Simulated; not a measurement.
**GdCoC2: parallel and opposed starts**

Aim: find out whether GdCoC2 carries moments, and which collinear order costs least.

Method: PBE with U = 6 eV on Gd f; plane-wave spin-polarised DFT, collinear, PAW, self-consistent single point; PAW set soft_1.

## Step 1: The starting structure

It takes space group Amm2 (No. 38, orthorhombic). The conventional cell has a = 3.643 Å, b = 4.484 Å, c = 6.004 Å, α = 90.00°, β = 90.00°, γ = 90.00°. Nearest to Gd lie 8 C at 2.66 to 2.68 Å and 6 Co at 2.94 to 2.97 Å. Co has 4 C at 1.93 to 1.97 Å and 6 Gd at 2.94 to 2.97 Å nearest. Nearest to C lie 1 C at 1.37 Å and 2 Co at 1.93 to 1.97 Å and 4 Gd at 2.66 to 2.68 Å. Farther neighbours are not listed.

## Step 2: Order 1, typed as ferro ++

The first start has every moment pointing the same way.

The input, input.yaml:

```yaml
crystal:
  lattice:
    - [3.64299258, 0.0, 0.0]
    - [0.0, 2.241891455, 3.00195004]
    - [0.0, -2.241891455, 3.00195004]
  atoms:
    - { symbol: Gd, position: [0.0, 0.00388472, 0.00388472], spin: 7.0 }
    - { symbol: Co, position: [0.5, 0.38828412, 0.38828412], spin: 2.0 }
    - { symbol: C, position: [0.5, 0.84968538, 0.54313322] }
    - { symbol: C, position: [0.5, 0.54313322, 0.84968538] }
magnetization:
  spin_polarized: true
kpoints:
  mp_grid: { grid: [8, 8, 8] }
hamiltonian:
  xc: pbe
  hubbard:
    sites: [{ species: Gd, l: f, u_eff: 6.0 }]
    projectors: ortho-atomic
  pseudopotentials: { kind: paw, paw: { folder: soft_1 } }
scf:
  occupations: { method: fermi_dirac, width: 0.05 }
  lower_state_search: "off"
checkpoint:
  write: ground.run
  compress: false
  write_wavefunctions: false
  write_every: 100000
```

The run is started by

```
dft run input.yaml --threads 4 --pin off --max-ram 8192MiB --backend cpu --events-out ev --progress --plain --runs-dir out
```

Numbers of over 12 decimals in the logs are rounded to 6 here.

Output:

```text
Engine: dft, x86_64-unknown-linux-gnu
Pseudopotentials: kind: paw
Pseudopotential: Gd, paw, valence charge 18, recommended cutoff 420 eV (normal), soft_1/Gd.paw
Pseudopotential: Co, paw, valence charge 17, recommended cutoff 420 eV (normal), soft_1/Co.paw
Pseudopotential: C, paw, valence charge 4, recommended cutoff 420 eV (normal), soft_1/C.paw
Functional definition: PBE
  parameter kappa = 0.804
  parameter beta = 0.066725
  exchange = pbe_x(kappa = kappa, mu = beta*pi^2/3)
  correlation = pbe_c(beta = beta)
Crystal: 4 atoms, lattice volume = 49.035 Å³
Basis set: ecut = 420 eV, 977 PW (Γ)
Bands: 32, of which v1, the nominal top of the filled ones, is band 22 counted from 1 (21 counted from 0)
Symmetry: 4 space group operations
Space group: Amm2 (ITA 38), of the structure as read, at distance tolerance 3.7e-5 Å
Magnetic group: BNS 38.187 (UNI 285), of the structure as read, at distance tolerance 3.7e-5 Å
k-points: 105 of 512 (time reversal used)
Non-local potential: Gd, projectors of the file, l = 0: 3, l = 1: 2, l = 2: 2, l = 3: 3
Non-local potential: Co, projectors of the file, l = 0: 3, l = 1: 2, l = 2: 3, l = 3: 1
Non-local potential: C, projectors of the file, l = 0: 2, l = 1: 2, l = 2: 1
PAW form: soft (Blöchl's): semilocal exchange-correlation on the pseudo side does not see the compensation charge
PAW one-centre angular grid: Gd, 590 points (default); XC on 64 Gauss nodes
PAW one-centre angular grid: Co, 590 points (default); XC on 64 Gauss nodes
PAW one-centre angular grid: C, 110 points (default); XC on 64 Gauss nodes
Initial density: superposition of atomic densities (chi_scale 0.1, normalization cell, long waves kept (reshape's long-wave potential 0.00 eV rms))
Starting moments: Σ|m| = 9 μB on 2 of 4 sites
Initial wavefunctions: pseudopotential atomic-orbital guess
Functional: x = pbe(κ = 0.804, μ = 0.219515), c = pbe(β = 0.066725)
SCF iter   1: F=—  HF=-14959.006073 eV  |F-HF|=—  |Δ(HF+E_count)|=         —  Δρ=2.36e-1 (↑2.25e-1 ↓2.36e-1)  dr2=1.06e1  dr2_m=2.10e1  M=8.524 μB ∫|m|=8.797 μB  β_m=0.30  ethr=3.10e-3  ⟨swp⟩=5.4  Hψ=24978  notcnv=0
preconditioner: auto → Kerker (q_TF=auto, 2.669 Å⁻¹)  [metal: Δε(μ)=0.006 eV  Ē_g=11.879 eV  σ=0.050 eV  W_gap=0.03  n_scr=16 (ndim 8)  ℏωp=30.5 eV  f_vac=0.000  D(μ)=2.77/eV (n_scr^D=22)]
spin=Collinear: Kerker preconditioning applied to the charge; magnetization (m = ρ↑ − ρ↓) channel mixes plain (no charge-response kernel on spin).
SCF iter   2: F=—  HF=-14960.323344 eV  |F-HF|=—  |Δ(HF+E_count)|=    1.32e0  Δρ=2.25e-1 (↑1.45e-1 ↓2.25e-1)  dr2=9.17e0  dr2_m=1.34e1  M=7.468 μB ∫|m|=7.776 μB  β_m=0.30  ethr=3.10e-3  ⟨swp⟩=3.0  Hψ=15849  notcnv=0  defer=499
SCF iter   3: F=—  HF=-14960.691013 eV  |F-HF|=—  |Δ(HF+E_count)|=   3.68e-1  Δρ=1.31e-1 (↑1.10e-1 ↓1.31e-1)  dr2=7.90e-1  dr2_m=6.37e0  M=7.647 μB ∫|m|=7.905 μB  β_m=0.30  ethr=3.10e-3  ⟨swp⟩=3.3  Hψ=13747  notcnv=0  defer=525
SCF iter   4: F=—  HF=-14961.145921 eV  |F-HF|=—  |Δ(HF+E_count)|=   4.55e-1  Δρ=9.22e-2 (↑8.62e-2 ↓9.22e-2)  dr2=1.37e-1  dr2_m=3.56e0  M=7.574 μB ∫|m|=7.814 μB  β_m=0.30  ethr=1.84e-3  ⟨swp⟩=2.8  Hψ=11802  notcnv=0  defer=520
SCF iter   5: F=—  HF=-14961.382022 eV  |F-HF|=—  |Δ(HF+E_count)|=   2.36e-1  Δρ=6.95e-2 (↑6.37e-2 ↓6.95e-2)  dr2=1.27e-1  dr2_m=1.98e0  M=7.487 μB ∫|m|=7.713 μB  β_m=0.30  ethr=3.18e-4  ⟨swp⟩=2.7  Hψ=11310  notcnv=0  defer=495
SCF iter   6: F=—  HF=-14961.511053 eV  |F-HF|=—  |Δ(HF+E_count)|=   1.29e-1  Δρ=5.22e-2 (↑5.22e-2 ↓4.49e-2)  dr2=6.78e-2  dr2_m=1.04e0  M=7.469 μB ∫|m|=7.680 μB  β_m=0.30  ethr=2.95e-4  ⟨swp⟩=2.7  Hψ=11114  notcnv=0  defer=495
SCF iter   7: F=—  HF=-14961.589243 eV  |F-HF|=—  |Δ(HF+E_count)|=   7.82e-2  Δρ=3.94e-2 (↑3.94e-2 ↓3.39e-2)  dr2=2.40e-2  dr2_m=6.01e-1  M=7.413 μB ∫|m|=7.610 μB  β_m=0.30  ethr=1.58e-4  ⟨swp⟩=2.4  Hψ=10853  notcnv=0  defer=488
Mixer restart at iter 7: flushing history
spin-set hold released at iteration 7 (site moments contracting): the magnetisation degrees of freedom join the quasi-Newton model from the next iteration; the mixer history was flushed
SCF iter   8: F=—  HF=-14961.632346 eV  |F-HF|=—  |Δ(HF+E_count)|=   4.31e-2  Δρ=2.85e-2 (↑2.81e-2 ↓2.85e-2)  dr2=3.23e-3  dr2_m=3.59e-1  M=7.364 μB ∫|m|=7.547 μB  β_m=0.65  ethr=5.58e-5  ⟨swp⟩=2.2  Hψ=8511  notcnv=0  defer=487
SCF iter   9: F=—  HF=-14961.858655 eV  |F-HF|=—  |Δ(HF+E_count)|=   2.26e-1  Δρ=4.31e-2 (↑4.31e-2 ↓3.10e-2)  dr2=2.08e0  dr2_m=1.68e-2  M=7.255 μB ∫|m|=7.394 μB  β_m=0.39  ethr=7.51e-6  ⟨swp⟩=3.9  Hψ=17358  notcnv=0  defer=479  recentre
[...]
SCF iter  11: F=—  HF=-14961.706092 eV  |F-HF|=—  |Δ(HF+E_count)|=   1.18e-2  Δρ=3.90e-3 (↑2.09e-3 ↓3.90e-3)  dr2=1.62e-3  dr2_m=3.95e-3  M=7.095 μB ∫|m|=7.237 μB  β_m=0.86  ethr=7.51e-6  ⟨swp⟩=2.8  Hψ=12924  notcnv=0  defer=466
SCF iter  12: F=—  HF=-14961.708344 eV  |F-HF|=—  |Δ(HF+E_count)|=   2.25e-3  Δρ=2.34e-3 (↑2.34e-3 ↓1.19e-3)  dr2=4.51e-3  dr2_m=2.32e-4  M=7.041 μB ∫|m|=7.310 μB  β_m=0.72  ethr=3.76e-6  ⟨swp⟩=2.4  Hψ=13130  notcnv=0  defer=480
SCF iter  13: F=—  HF=-14961.707973 eV  |F-HF|=—  |Δ(HF+E_count)|=   3.71e-4  Δρ=1.61e-3 (↑1.61e-3 ↓1.21e-3)  dr2=3.20e-3  dr2_m=3.58e-5  M=7.033 μB ∫|m|=7.324 μB  β_m=0.86  ethr=3.76e-6  ⟨swp⟩=2.2  Hψ=10419  notcnv=0  defer=480
SCF iter  14: F=—  HF=-14961.707808 eV  |F-HF|=—  |Δ(HF+E_count)|=   1.65e-4  Δρ=3.39e-4 (↑3.39e-4 ↓6.23e-5)  dr2=3.74e-5  dr2_m=1.42e-5  M=7.022 μB ∫|m|=7.344 μB  β_m=0.93  ethr=3.76e-6  ⟨swp⟩=1.6  Hψ=6811  notcnv=0  defer=480
SCF iter  15: F=—  HF=-14961.707817 eV  |F-HF|=—  |Δ(HF+E_count)|=   9.57e-6  Δρ=1.77e-4 (↑1.61e-4 ↓1.77e-4)  dr2=4.18e-5  dr2_m=1.90e-7  M=7.026 μB ∫|m|=7.337 μB  β_m=0.97  ethr=8.70e-8  ⟨swp⟩=2.2  Hψ=8568  notcnv=0  defer=480
SCF iter  16: F=—  HF=-14961.707815 eV  |F-HF|=—  |Δ(HF+E_count)|=   2.68e-6  Δρ=3.09e-5 (↑3.09e-5 ↓1.48e-5)  dr2=3.37e-7  dr2_m=1.84e-7  M=7.026 μB ∫|m|=7.338 μB  β_m=0.97  ethr=8.70e-8  ⟨swp⟩=1.9  Hψ=6783  notcnv=0  defer=480
SCF iter  17: F=—  HF=-14961.707815 eV  |F-HF|=—  |Δ(HF+E_count)|=   1.41e-7  Δρ=1.49e-5 (↑1.36e-5 ↓1.49e-5)  dr2=3.20e-7  dr2_m=1.20e-9  M=7.025 μB ∫|m|=7.338 μB  β_m=0.95  ethr=7.84e-10  ⟨swp⟩=2.1  Hψ=9908  notcnv=0  defer=480
iter 18 met the thresholds in force, and the SCF goes on: an eigenvalue changes by 0.69 meV, over its tolerance of 0.50 meV (output.eigenvalues, Limitations)
SCF iter  18: F=-14961.707815 eV  HF=-14961.707815 eV  |F-HF|=1.44e-8  |Δ(HF+E_count)|=   2.45e-8  Δρ=3.90e-6 (↑3.90e-6 ↓2.50e-6)  dr2=1.93e-8  dr2_m=6.26e-10  M=7.025 μB ∫|m|=7.338 μB  β_m=0.97  ethr=2.33e-10  ⟨swp⟩=1.7  Hψ=15619  notcnv=0
SCF iter  19: F=-14961.707815 eV  HF=-14961.707815 eV  |F-HF|=8.75e-10  |Δ(HF+E_count)|=  6.73e-11  Δρ=1.00e-6 (↑5.86e-7 ↓1.00e-6)  dr2=1.23e-9  dr2_m=6.13e-11  M=7.025 μB ∫|m|=7.338 μB  ethr=4.48e-11  ⟨swp⟩=1.2  Hψ=16969  notcnv=0
SCF 1 converged in 19 iterations: F = -14961.707815 eV  dr2 = 1.23e-9
  greatest PAW one-centre occupation: 1.000 electrons in one spin orbital (limit 2), on the Co atom at site 1 (counted from 0), in its partial waves of l = 1
SCF converged after 19 iterations
an eigenvalue changed by more than its tolerance at an iteration that met the thresholds in force, so the SCF went on 1 time: the last check found none over its tolerance
Magnetization: 7.0252 μB (25.0126 up, 17.9874 down)
Absolute magnetization: 7.3385 μB (∫|ρ↑−ρ↓|, with the PAW one-centre terms)
Spin contamination: 0.0692 ħ² per cell (⟨S²⟩ above its minimum at these occupations)
Per-site moments (μB) at R_I (Å): [(6.985319, 1.096881), (-0.105370, 0.798162), (-0.011075, 0.566987), (-0.011075, 0.566987)]
Free energy (F): -14961.707815 eV
Harris-Foulkes:  -14961.707815 eV  (|F-HF|=8.75e-10)
Internal energy: -14961.694923 eV  (E = F + TS)
E sigma→0 (E₀):  -14961.701369 eV
Entropy (-TS):   -0.012892 eV (-3.223 meV/atom)
Fermi energy:    15.375583 eV
--- Per-component energies (eV) ---
  E_band       = -238.281746
  E_kinetic    = 827.445061
  E_local      = -5368.284699  (includes V_loc(G=0)·N_el)
  E_nonlocal   = 929.154090
  E_hartree    = 2321.403006
  E_xc         = -405.529339
  E_vxc        = -455.750270  (∫ρ·V_xc dr)
  E_hubbard    = 0.180367  (on-site DFT+U / exact-exchange correction)
  E_vhub       = -20.776346  (the Hubbard potential's part of the band-sum identity)
  E_paw        = -8278.920583  (= ΣΔE_a)
  E_vpaw       = -792.874658  (= ΣTr[D̂ρ^β])
  E_aug_tail   = 0.000010  (compensation charges beyond the density's cutoff)
  E_ewald      = -4987.142836
  E_smearing   = -0.012892  (= −TS)
  E_closure    = 0.000000  (closes the sum)
  Σ components = -14961.707815   (vs F -14961.707815, Δ=0.00e0)
Occupation matrices written to <dir>
```

The job ended after 12 s (4 threads of Intel Xeon Platinum 8488C (Sapphire Rapids), shared host; peak memory 0.67 GiB; 44 s of CPU time).

Site moment by atom:

| atom | site moment (μB) |
| --- | --- |
| Gd1 | 6.99 |
| Co2 | -0.11 |
| C3 | -0.01 |
| C4 | -0.01 |

The run ends ferromagnetic, with moments up to 6.99 μB; some typed moments fell under 0.15 μB.

## Step 3: Run 2 (antiferro q=(0,0,1/2) +−+−)

Wavevectors q are in fractions of the reciprocal vectors of the first cell as typed.

Opposed moments come next; the k mesh has the same density, so that energies compare.

The cell is doubled to 8 atoms to hold this order.

input.yaml, the sections that differ from step 2:

```yaml
crystal:
  lattice:
    - [3.64299258, 0.0, 0.0]
    - [0.0, 2.241891455, 3.00195004]
    - [0.0, -4.48378291, 6.00390008]
  atoms:
    - { symbol: Gd, position: [0.0, 0.00388472, 0.00194236], spin: 7.0 }
    - { symbol: Gd, position: [0.0, 0.00388472, 0.50194236], spin: -7.0 }
    - { symbol: Co, position: [0.5, 0.38828412, 0.19414206], spin: 2.0 }
    - { symbol: Co, position: [0.5, 0.38828412, 0.69414206], spin: -2.0 }
    - { symbol: C, position: [0.5, 0.84968538, 0.27156661] }
    - { symbol: C, position: [0.5, 0.84968538, 0.77156661] }
    - { symbol: C, position: [0.5, 0.54313322, 0.42484269] }
    - { symbol: C, position: [0.5, 0.54313322, 0.92484269] }
kpoints:
  mp_grid: { grid: [8, 8, 4] }
output:
  write_density: true
  write_potential: true
  elf: true
  volumetric_format: npy
# magnetization, hamiltonian, scf, checkpoint: as in step 2
```

Output:

```text
[...]
Crystal: 8 atoms, lattice volume = 98.070 Å³
Basis set: ecut = 420 eV, 1933 PW (Γ)
Bands: 63, of which v1, the nominal top of the filled ones, is band 43 counted from 1 (42 counted from 0)
Symmetry: 2 space group operations
[...]
k-points: 90 of 256 (time reversal used)
[...]
Starting moments: Σ|m| = 18 μB on 4 of 8 sites
Starting magnetic order: antiferromagnet; a translation exchanges its spin sublattices: spin-degenerate at every k-point
[...]
SCF iter   1: F=—  HF=-29918.360603 eV  |F-HF|=—  |Δ(HF+E_count)|=         —  Δρ=2.30e-1 (↑2.30e-1 ↓2.30e-1)  dr2=2.10e1  dr2_m=4.17e1  M=0.000 μB ∫|m|=17.603 μB  β_m=0.30  ethr=3.10e-3  ⟨swp⟩=6.0  Hψ=20549  notcnv=0  defer=150
[...]
SCF iter  18: F=-29923.409881 eV  HF=-29923.409882 eV  |F-HF|=4.81e-8  |Δ(HF+E_count)|=   2.76e-8  Δρ=4.06e-6 (↑4.06e-6 ↓4.06e-6)  dr2=5.81e-8  dr2_m=6.66e-10  M=0.000 μB ∫|m|=14.514 μB  ethr=1.16e-10  ⟨swp⟩=10.0  Hψ=26879  notcnv=0
SCF 1 converged in 18 iterations: F = -29923.409881 eV  dr2 = 5.81e-8
[...]
SCF converged after 18 iterations
Magnetization: 0.0000 μB (43.0000 up, 43.0000 down)
Absolute magnetization: 14.5169 μB (∫|ρ↑−ρ↓|, with the PAW one-centre terms)
[...]
Per-site moments (μB) at R_I (Å): [(6.979007, 1.096881), (-6.979007, 1.096881), (-0.066101, 0.798162), (0.066101, 0.798162), (-0.00366349, 0.566987), (0.00366349, 0.566987), (0.012607, 0.566987), (-0.012607, 0.566987)]
Free energy (F): -29923.409881 eV
[...]
Internal energy: -29923.383612 eV  (E = F + TS)
E sigma→0 (E₀):  -29923.396747 eV
Entropy (-TS):   -0.026269 eV (-3.284 meV/atom)
Fermi energy:    15.370605 eV
[...]
--- Band table (eV; the first three rows and the last of 180) ---
  k-point 0 ↑: bands = [... 39 lower, 14.1737, 14.3827, 14.9467, 15.2170, 16.1742, 16.5844, 16.9664, 17.1181, ... 16 higher]
  k-point 1 ↑: bands = [... 39 lower, 14.0935, 14.2658, 14.8846, 15.0671, 16.2146, 16.5738, 17.2419, 17.2563, ... 16 higher]
  k-point 2 ↑: bands = [... 39 lower, 14.0505, 14.0927, 14.8832, 14.9029, 16.2477, 16.5847, 17.3689, 17.5667, ... 16 higher]
  k-point 89 ↓: bands = [... 39 lower, 14.3805, 14.4756, 14.7252, 14.7672, 15.4475, 15.5170, 17.6423, 18.0080, ... 16 higher]
Occupation matrices written to <dir>
```

Elapsed: 24 s, on 4 threads; peak memory 1.1 GiB.

Site moment by atom:

| atom | site moment (μB) |
| --- | --- |
| Gd1 | 6.98 |
| Gd2 | -6.98 |
| Co3 | -0.07 |
| Co4 | 0.07 |
| C5 | 0.00 |
| C6 | 0.00 |
| C7 | 0.01 |
| C8 | -0.01 |

The run ends antiferromagnetic, with moments up to 6.98 μB; some typed moments fell under 0.15 μB, 0.718 meV an atom above the first run in free energy.

## Step 4: Start 3: antiferro q=(1/2,1/2,1/2) +−+−

The density is converged from the given moments; the state reached depends on that start.

This order needs a doubled cell of 8 atoms.

This run holds the same structure in another cell (a 3.643 → 7.286 Å, b 3.747 → 5.226 Å, c 7.493 → 5.226 Å, α 73.5 → 50.8°, β 90.0 → 45.8°, γ 90.0 → 45.8°).

input.yaml, the sections that differ from step 3:

```yaml
crystal:
  lattice:
    - [7.28598516, 0.0, 0.0]
    - [3.64299258, 2.241891455, 3.00195004]
    - [3.64299258, -2.241891455, 3.00195004]
  atoms:
    - { symbol: Gd, position: [0.99611528, 0.00388472, 0.00388472], spin: 7.0 }
    - { symbol: Gd, position: [0.49611528, 0.00388472, 0.00388472], spin: -7.0 }
    - { symbol: Co, position: [0.86171588, 0.38828412, 0.38828412], spin: 2.0 }
    - { symbol: Co, position: [0.36171588, 0.38828412, 0.38828412], spin: -2.0 }
    - { symbol: C, position: [0.5535907, 0.84968538, 0.54313322] }
    - { symbol: C, position: [0.0535907, 0.84968538, 0.54313322] }
    - { symbol: C, position: [0.5535907, 0.54313322, 0.84968538] }
    - { symbol: C, position: [0.0535907, 0.54313322, 0.84968538] }
kpoints:
  mp_grid: { grid: [4, 8, 8] }
# magnetization, hamiltonian, scf, checkpoint: as in step 3
# output: removed
```

Output:

```text
[...]
Crystal: 8 atoms, lattice volume = 98.070 Å³
Basis set: ecut = 420 eV, 1949 PW (Γ)
Bands: 63, of which v1, the nominal top of the filled ones, is band 43 counted from 1 (42 counted from 0)
Symmetry: 2 space group operations
[...]
k-points: 78 of 256 (time reversal used)
[...]
Starting moments: Σ|m| = 18 μB on 4 of 8 sites
[...]
Free energy (F): -29923.406267 eV
[...]
Internal energy: -29923.380042 eV  (E = F + TS)
E sigma→0 (E₀):  -29923.393155 eV
Entropy (-TS):   -0.026226 eV (-3.278 meV/atom)
Fermi energy:    15.371185 eV
[...]
Occupation matrices written to <dir>
[key lines of the parts left out:]
SCF converged after 18 iterations
Magnetization: 0.0000 μB (43.0000 up, 43.0000 down)
```

It took 18 s on 4 threads; peak memory 1 GiB; 68 s of CPU time.

Site moment by atom:

| atom | site moment (μB) |
| --- | --- |
| Gd1 | 6.98 |
| Gd2 | -6.98 |
| Co3 | 0.00 |
| Co4 | 0.00 |
| C5 | 0.00 |
| C6 | 0.00 |
| C7 | 0.00 |
| C8 | 0.00 |

The run ends antiferromagnetic, with moments up to 6.98 μB; some typed moments fell under 0.15 μB, 1.17 meV an atom above the first run in free energy.

(Part 1 of 2 ends here.)

[Logs and program files are shortened in this print: banners, set-up blocks, solver, clock and traceback lines can be left out without a mark of their own.]

[Logs are printed without paths, hosts, clocks, repeated set-up lines and the standing remarks that a program may print on its own settings, such as how far it seeks lower states.]

[Hosts, paths, dates, database ids (printed as entryN), source tags and the programs' standing remarks are cut or masked in the printed files.]

[Where a cell is said to come from a database of computed structures, the database is the Materials Project.]
